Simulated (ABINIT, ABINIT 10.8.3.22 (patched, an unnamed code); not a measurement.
# BaS (Fm-3m): G0W0 on several meshes in ABINIT

Aim: the GW shift of BaS (Fm-3m) against the k mesh.

Program: ABINIT 10.8.3.22 (patched build). Level of theory: LDA and many-body steps on it, plane waves. Results are calculated unless marked as measured.

Report form: the programs' logs are mostly left out.

### 1. Starting point

Symmetry: Fm-3m, No. 225, cubic system. The conventional cell has a = 6.388 Å, b = 6.388 Å, c = 6.388 Å, α = 90.00°, β = 90.00°, γ = 90.00°. Ba has 6 S at 3.19 Å nearest. Nearest to S lie 6 Ba at 3.19 Å. Farther neighbours and most contacts between anions are not listed.

As a file:

```cif
data_structure
_symmetry_space_group_name_H-M 'P 1'
_symmetry_Int_Tables_number 1
_cell_length_a 4.5166
_cell_length_b 4.5166
_cell_length_c 4.5166
_cell_angle_alpha 60.000
_cell_angle_beta 60.000
_cell_angle_gamma 60.000
_cell_volume 65.15
loop_
_atom_site_label
_atom_site_type_symbol
_atom_site_fract_x
_atom_site_fract_y
_atom_site_fract_z
_atom_site_occupancy
Ba1 Ba 0.00000 0.00000 0.00000 1
S2 S 0.50000 0.50000 0.50000 1
```

The cell and positions come from the Crystallography Open Database and are kept as given unless a step says otherwise. Spin-orbit coupling is left out unless a step names it.

### 2. Empty states on the mesh, 4×4×4 mesh, 123 bands

This step: ABINIT 10.8.3.22 (patched build); DFT, LDA, plane waves, norm-conserving pseudopotentials.

The sums over transitions need many empty states on a uniform mesh; this step solves for them.

The input, run.abi:

```
acell 3*1.0 Angstrom
rprim 
  0.000000000000 3.193750000000 3.193750000000
  3.193750000000 0.000000000000 3.193750000000
  3.193750000000 3.193750000000 0.000000000000
ntypat 2
znucl 56 16
natom 2
typat 1 2
xred 
  0.000000000000 0.000000000000 0.000000000000
  0.500000000000 0.500000000000 0.500000000000
pp_dirpath "pseudos"
pseudos "Ba.upf, S.upf"
ecut 21
ngkpt 4 4 4
nshiftk 1
shiftk 0 0 0
kptopt 1
chksymbreak 0
iscf -2
irdden 1
istwfk *1
nband 123
nbdbuf 10
tolwfr 1e-09
nstep 60
prtvol 0
indata_prefix "in"
outdata_prefix "out"
tmpdata_prefix "tmp"
```

On the command line:

```
$ abinit run.abi > log
```

Elapsed: 42 s, on 1 MPI rank of Arm Neoverse V2, shared host; peak memory 0.09 GiB.

This step gave:

```
gap                                                           : 1.948 eV
k of the valence top                                          : 0, 0, 0
k of the conduction bottom                                    : 0.5, 0.5, 0
least direct gap                                              : 2.079 eV
k points computed                                             : 8
lowest point of the top converged band, above the valence top : 70.2808 eV
```

On this mesh the gap is 1.948 eV.

The density comes from a self-consistent run that is not shown.

### 3. Screening, 4×4×4 mesh, 51 bands, screening to 114.3 eV

The RPA dielectric matrix is built and inverted for each q.

This step: RPA screening on LDA, plane waves, norm-conserving pseudopotentials.

run.abi, as its differences from that of step 2:

```diff
@@ -20,10 +20,11 @@
 chksymbreak 0
-iscf -2
-irdden 1
 istwfk *1
-nband 123
-nbdbuf 10
-tolwfr 1e-09
-nstep 60
-prtvol 0
+occopt 1
+irdwfk 1
+optdriver 3
+nband 51
+ecuteps 4.2
+inclvkb 2
+awtr 1
+symchi 1
 indata_prefix "in"
```

On the command line:

```
$ abinit run.abi > log
```

The job ended after 15 s (1 MPI rank; peak memory 0.18 GiB).

This step gave:

```yaml
eps_infinity_with_local_fields_on_this_mesh_along_the_program_s_q_direction: 5.107
the_same_without_local_fields: 5.999
plasma_frequency: 18.40 eV
plane_waves_in_the_screening_matrix: 169
```

Local fields lower ε∞ by 15 %.

### 4. 4×4×4

The self-energy is evaluated for the states that the input lists, and the levels follow from it, in one-shot runs by the linearised quasiparticle equation.

This step: G0W0 on LDA, plane waves, norm-conserving pseudopotentials.

run.abi, as its differences from that of step 3:

```diff
@@ -23,8 +23,17 @@
 irdwfk 1
-optdriver 3
+optdriver 4
 nband 51
+gwcalctyp 0
+ecutsigx 21
+symsigma 1
+nkptgw 2
+kptgw 
+  0.0000000000 0.0000000000 0.0000000000
+  0.5000000000 0.5000000000 0.0000000000
+bdgw 
+  6 12
+  7 10
 ecuteps 4.2
-inclvkb 2
-awtr 1
-symchi 1
+irdscr 1
+ppmodel 1
 indata_prefix "in"
```

On the command line:

```
$ abinit run.abi > log
```

It took 8.3 s on 1 MPI rank; peak memory 0.19 GiB.

Numbers from this step:

| Item | Value |
| --- | --- |
| G0W0 gap on the points computed | 3.393 eV |
| starting gap on the mesh | 1.948 eV |
| k of the valence top | 0, 0, 0 |
| k of the conduction bottom | 0.5, 0.5, 0 |
| Z at the valence top | 0.77 |
| Z at the conduction bottom | 0.824 |
| least direct G0W0 gap on the computed points | 3.539 eV |

The gap on the mesh goes from 1.95 eV to 3.39 eV, a correction of +1.44 eV.

### 5. Empty states on the mesh, 2×2×2 mesh, 55 bands

This step: DFT, LDA, plane waves, norm-conserving pseudopotentials.

run.abi, as its differences from that of step 4:

```diff
@@ -15,3 +15,3 @@
 ecut 21
-ngkpt 4 4 4
+ngkpt 2 2 2
 nshiftk 1
@@ -20,20 +20,10 @@
 chksymbreak 0
+iscf -2
+irdden 1
 istwfk *1
-occopt 1
-irdwfk 1
-optdriver 4
-nband 51
-gwcalctyp 0
-ecutsigx 21
-symsigma 1
-nkptgw 2
-kptgw 
-  0.0000000000 0.0000000000 0.0000000000
-  0.5000000000 0.5000000000 0.0000000000
-bdgw 
-  6 12
-  7 10
-ecuteps 4.2
-irdscr 1
-ppmodel 1
+nband 55
+nbdbuf 4
+tolwfr 1e-09
+nstep 60
+prtvol 0
 indata_prefix "in"
```

On the command line:

```
$ abinit run.abi > log
```

It took 6.5 s on 1 MPI rank; peak memory 0.06 GiB.

Numbers from this step:

| Item | Value |
| --- | --- |
| gap | 1.948 eV |
| k of the valence top | 0, 0, 0 |
| k of the conduction bottom | 0.5, 0.5, 0 |
| least direct gap | 2.079 eV |
| k points computed | 3 |
| lowest point of the top converged band, above the valence top | 36.22 eV |

On this mesh the gap is 1.948 eV.

### 6. Screening, 2×2×2 mesh, 51 bands, screening to 114.3 eV

This step: RPA screening on LDA, plane waves, norm-conserving pseudopotentials.

run.abi, as its differences from that of step 5:

```diff
@@ -20,10 +20,11 @@
 chksymbreak 0
-iscf -2
-irdden 1
 istwfk *1
-nband 55
-nbdbuf 4
-tolwfr 1e-09
-nstep 60
-prtvol 0
+occopt 1
+irdwfk 1
+optdriver 3
+nband 51
+ecuteps 4.2
+inclvkb 2
+awtr 1
+symchi 1
 indata_prefix "in"
```

On the command line:

```
$ abinit run.abi > log
```

It took 2.7 s on 1 MPI rank; peak memory 0.1 GiB.

This step gave:

```yaml
eps_infinity_with_local_fields_on_this_mesh_along_the_program_s_q_direction: 8.735
the_same_without_local_fields: 10.32
plasma_frequency: 18.40 eV
plane_waves_in_the_screening_matrix: 169
```

### 7. 2×2×2

This step: G0W0 on LDA, plane waves, norm-conserving pseudopotentials.

run.abi, as its differences from that of step 6:

```diff
@@ -23,8 +23,17 @@
 irdwfk 1
-optdriver 3
+optdriver 4
 nband 51
+gwcalctyp 0
+ecutsigx 21
+symsigma 1
+nkptgw 2
+kptgw 
+  0.0000000000 0.0000000000 0.0000000000
+  0.5000000000 0.5000000000 0.0000000000
+bdgw 
+  6 12
+  7 10
 ecuteps 4.2
-inclvkb 2
-awtr 1
-symchi 1
+irdscr 1
+ppmodel 1
 indata_prefix "in"
```

On the command line:

```
$ abinit run.abi > log
```

The job ended after 3.9 s (1 MPI rank; peak memory 0.11 GiB).

This step gave:

```
G0W0 gap on the points computed              : 3.131 eV
starting gap on the mesh                     : 1.948 eV
k of the valence top                         : 0, 0, 0
k of the conduction bottom                   : 0.5, 0.5, 0
Z at the valence top                         : 0.764
Z at the conduction bottom                   : 0.822
least direct G0W0 gap on the computed points : 3.259 eV
```

Against G0W0 in ABINIT (4×4×4 mesh, 51 bands, screening to 114.3 eV, Godby-Needs plasmon pole), the gap moves by −0.262 eV.

### 8. The runs together

Times are wall times on 1 MPI rank of Arm Neoverse V2, shared host, good to a factor of about two. A run's time includes the screening step that it read.

```
  run   mesh  bands  screening cutoff (eV)  DFT gap (eV)  gap on the mesh (eV)  direct (eV)  ε∞ used   time
4×4×4  4×4×4     51                  114.3         1.948                 3.393        3.539     5.11   23 s
2×2×2  2×2×2     51                  114.3         1.948                 3.131        3.259     8.73  6.6 s
```

### 9. Results

* 4×4×4: 3.393 eV
* 2×2×2: 3.131 eV
* known limits: not at the basis limit; no spin-orbit coupling; coarse k mesh

**Reading.** 2×2×2: −0.262 eV against 4×4×4. Bands and cutoff are finite, so the gap is not at the basis limit. The miss can reach some tenths of an eV and take either sign; the mesh is an error of its own. In the G0W0 runs levels were corrected at 2 k points alone, so a gap called «on the mesh» is the least over those, and an edge elsewhere would be missed. The many-body steps are scalar-relativistic: spin-orbit coupling is not in them.

[Paths, hosts, dates, memory and timing lines, banners, echoed tables and standing remarks are left out of the program output.]

[Logs are printed without paths, hosts, clocks, repeated set-up lines and the standing remarks that a program may print on its own settings, such as how far it seeks lower states.]

[Runs of the session that timed out or met a known fault of the program may be left out.]

[Hosts, paths, dates, database ids (printed as entryN), source tags and the programs' standing remarks are cut or masked in the printed files.]

[G0W0 gaps are taken among the corrected bands and points alone; a level outside them can change the order at an edge.]

[Where the unnamed code stands beside ABINIT at settings called matched, ABINIT's density can come from a denser mesh and the files from another edition; pairs whose starting gaps differed by over 0.03 eV were left out, so agreement reads better than it is.]
